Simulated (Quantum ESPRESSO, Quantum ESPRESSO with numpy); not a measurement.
# Strain and the band edges of ZrO2 (Cubic zirconia), part 3 of 3

Aim: how do the band edges of ZrO2 (Cubic zirconia) move and split under small strains?

Quantum ESPRESSO 7.5; DFT PBE, scalar-relativistic, plane waves, PseudoDojo norm-conserving pseudopotentials.

So far. Step 10 (Ground state of the strained cell: along z, -1 %): The run ends at a pressure of 8.99 GPa.

The database entry behind the starting cell differs from later determinations by our own check (about 0.5 % short), so it need not match the best structure at ambient conditions.

### Step 15. Strained cell: shear along [111], -1 %

The input, bands.in:

```
&CONTROL
  verbosity = 'high'
  calculation   = 'bands'
  prefix        = 'x'
  outdir        = './tmp'
  pseudo_dir    = './pseudo'
/
&SYSTEM
  nbnd = 19
  ibrav       = 0
  nat         = 3
  ntyp        = 2
  ecutwfc     = 84.0
  occupations = 'fixed'
/
&ELECTRONS
  diago_full_acc = .true.
  diago_thr_init = 1.0d-9
  conv_thr         = 1.0d-10
  mixing_beta      = 0.7
  electron_maxstep = 100
/
ATOMIC_SPECIES
 Zr     91.2240  Zr.upf
 O      15.9990  O.upf
CELL_PARAMETERS angstrom
    -0.050700000    2.509650000    2.509650000
     2.509650000   -0.050700000    2.509650000
     2.509650000    2.509650000   -0.050700000
ATOMIC_POSITIONS crystal
 Zr     0.000000000   0.000000000   0.000000000
 O      0.251678425   0.251678425   0.251678425
 O      0.748321575   0.748321575   0.748321575
K_POINTS crystal
 13
   0.000000000  0.000000000  0.000000000 1
   0.000000000  0.500000000  0.500000000 1
   0.500000000  0.000000000  0.500000000 1
   0.500000000  0.500000000  0.000000000 1
   0.000000000 -0.244977481  0.244977481 1
  -0.244977481  0.000000000  0.244977481 1
  -0.244977481  0.244977481  0.000000000 1
  -0.244977481 -0.489954963 -0.244977481 1
  -0.244977481 -0.244977481 -0.489954963 1
  -0.489954963 -0.244977481 -0.244977481 1
   0.000000000  0.500000000  0.500000000 1
   0.500000000  0.000000000  0.500000000 1
   0.500000000  0.500000000  0.000000000 1
```

Run with:

```console
OMP_NUM_THREADS=1 mpirun -n 8 pw.x -nk 8 -in bands.in > bands.out
```

Log:

```text
[banner, memory and clock lines left out]
Program PWSCF v.7.5

     Atomic positions and unit cell read from directory:
     ./tmp/x.save/

     Message from routine setup:
     using ibrav=0 with symmetry is DISCOURAGED, use correct ibrav instead

     G-vector sticks info

     bravais-lattice index     =            0
     lattice parameter (alat)  =       6.7077  a.u.
     unit-cell volume          =     219.8008 (a.u.)^3
     number of atoms/cell      =            3
     number of atomic types    =            2
     number of electrons       =        24.00
[...]
19.9632  26.0295  26.2066

          k = 0.0071 0.7002 0.0071 (  2856 PWs)   bands (ev):

[...]
19.9632  26.0295  26.2066

          k = 0.0071 0.0071 0.7002 (  2856 PWs)   bands (ev):

[...]
19.9632  26.0295  26.2066

     [... levels at further points cut ...]
          k = 0.0071 0.0071 0.7002 (  2856 PWs)   bands (ev):

   -35.5463 -14.2117 -13.6262 -13.6095  -4.4099  -3.5838   6.4436   9.1989
     9.3284  10.7914  10.9807  12.4161  16.2666  17.2394  18.3386  19.6796
    19.9632  26.0295  26.2066

     XML data file, pseudopotentials, collected wavefunctions
```

Run time: 1.8 s. Hardware: 8 MPI ranks of Intel Xeon 6975P-C (Granite Rapids), shared host; peak memory 0.43 GiB; 12 s of CPU time.

From the highest filled level of the list; bands 1 to 12 are filled. Levels at the listed points:

```csv
k1,k2,k3,band 10 (eV),band 11 (eV),band 12 (eV),band 13 (eV),band 14 (eV),band 15 (eV)
0,0,0,-0.5778,-0.5113,-0.5113,3.404,3.404,6.707
0,0.5,0.5,-1.625,-1.435,0,3.851,4.823,5.923
0.5,0,0.5,-1.625,-1.435,0,3.851,4.823,5.923
0.5,0.5,0,-1.625,-1.435,0,3.851,4.823,5.923
0,-0.245,0.245,-2.537,-2.103,-0.566,3.785,4.779,6.806
-0.245,0,0.245,-2.537,-2.103,-0.566,3.785,4.779,6.806
-0.245,0.245,0,-2.537,-2.103,-0.566,3.785,4.779,6.806
-0.245,-0.49,-0.245,-2.642,-2.057,-0.6226,3.947,4.718,6.856
-0.245,-0.245,-0.49,-2.642,-2.057,-0.6226,3.947,4.718,6.856
-0.49,-0.245,-0.245,-2.642,-2.057,-0.6226,3.947,4.718,6.856
0,0.5,0.5,-1.625,-1.435,0,3.851,4.823,5.923
0.5,0,0.5,-1.625,-1.435,0,3.851,4.823,5.923
0.5,0.5,0,-1.625,-1.435,0,3.851,4.823,5.923
```

### Step 16. Deformation potentials

Levels of different cells share no zero. Differences between bands need none; single edges are taken against the potential at the nuclei and a deep semicore band.

This step: DFT PBE, scalar-relativistic, plane waves, PseudoDojo norm-conserving pseudopotentials (Quantum ESPRESSO with numpy post-processing).

Numbers from this step:

```yaml
bulk_modulus: 263.5 GPa
conduction_volume_potential: 2.238 eV, from the deepest semicore band
valence_volume_potential: 5.009 eV, from the deepest semicore band
c11: 558.3 GPa
c12: 115.3 GPa
c44: 67.7 GPa
u_of_the_x_valleys: -1.633 eV, Herring-Vogt Xi_u of that conduction valley
effective_acoustic_potentials: 2.24 eV, electrons, as the scattering model takes them: the volume part, with a shear part where a uniaxial potential or b and d were obtained; below cubic symmetry the r.m.s. over the strain directions that were run, each counted once
volume_deformation_potential_of_the_gap: -2.771 eV, dE_gap/dlnV
pressure_coefficient_of_the_gap: 10.5 meV/GPa
```

Central differences at +-0.01; hydro per unit volume strain; trig: xy = yz = xz; mean over a degenerate set; potential at the nuclei: smooth potential under a Gaussian of 0.2 Å, mean over atoms; neither reference gives absolute potentials. Deformation, by row:

```csv
strain,band,point,kx (Å⁻¹),ky (Å⁻¹),kz (Å⁻¹),"dE/d(strain), from the electrostatic potential at the nuclei (eV)",the same from the deepest semicore band (eV),lowest branch less the mean (eV),highest branch less the mean (eV)
hydro,conduction,Γ,0,0,0,-0.498,2.238,0,0
hydro,conduction,X,-1.239,0,0,-1.341,1.395,-,-
hydro,conduction,Γ-K 0.65,0,0.607,-0.607,-1.167,1.57,-,-
hydro,valence,X,-1.239,0,0,2.273,5.009,-,-
zz,conduction,Γ,0,0,0,-0.498,2.241,-4.656,4.656
zz,conduction,X,-1.239,0,0,-0.795,1.945,-,-
zz,conduction,X,0,0,-1.239,-2.428,0.311,-,-
zz,conduction,Γ-K 0.65,0,0.607,-0.607,-3.756,-1.016,-,-
zz,conduction,Γ-K 0.65,0.607,-0.607,0,3.999,6.738,-,-
zz,valence,X,-1.239,0,0,5.899,8.638,-,-
zz,valence,X,0,0,-1.239,-4.988,-2.249,-,-
trig,conduction,Γ,0,0,0,0.001,0.003,0,0
trig,conduction,X,-1.239,0,0,-0.053,-0.051,-,-
trig,conduction,Γ-K 0.65,0,0.607,-0.607,7.747,7.749,-,-
trig,conduction,Γ-K 0.65,-0.607,0,-0.607,-7.755,-7.753,-,-
trig,valence,X,-1.239,0,0,-0.026,-0.024,-,-
```

One per cent more volume, by uniform scaling, moves the gap of 3.40 eV by -28 meV.

### Step 17. Results

| Item | Value |
| --- | --- |
| bulk modulus | 263.5 GPa |
| conduction volume potential | 2.238 eV, from the deepest semicore band |
| valence volume potential | 5.009 eV, from the deepest semicore band |
| C11 | 558.3 GPa |
| C12 | 115.3 GPa |
| C44 | 67.7 GPa |
| Ξu of the X valleys | -1.633 eV, Herring-Vogt Xi_u of that conduction valley |
| effective acoustic potentials | 2.24 eV, electrons, as the scattering model takes them: the volume part, with a shear part where a uniaxial potential or b and d were obtained; below cubic symmetry the r.m.s. over the strain directions that were run, each counted once |
| volume deformation potential of the gap | -2.771 eV, dE_gap/dlnV |
| pressure coefficient of the gap | 10.5 meV/GPa |

In words: The gap changes by -2.77 eV per unit of uniform volume strain, and by 10 meV per GPa of hydrostatic pressure. Uniform shrinking of the cell opens the gap. Strain of the matching symmetry splits the higher X valleys, which are nearly empty at low doping. Differences between bands need no reference. Shifts of a single edge depend on the reference, and neither one used here is absolute. Spin–orbit coupling is left out, which can shift and split bands of the heavier elements.

[Launcher and loader lines and one remark on files are left out of these logs.]

[Logs are printed without paths, hosts, clocks, repeated set-up lines and the standing remarks that a program may print on its own settings, such as how far it seeks lower states.]

[Hosts, paths, dates, database ids (printed as entryN), source tags and the programs' standing remarks are cut or masked in the printed files.]
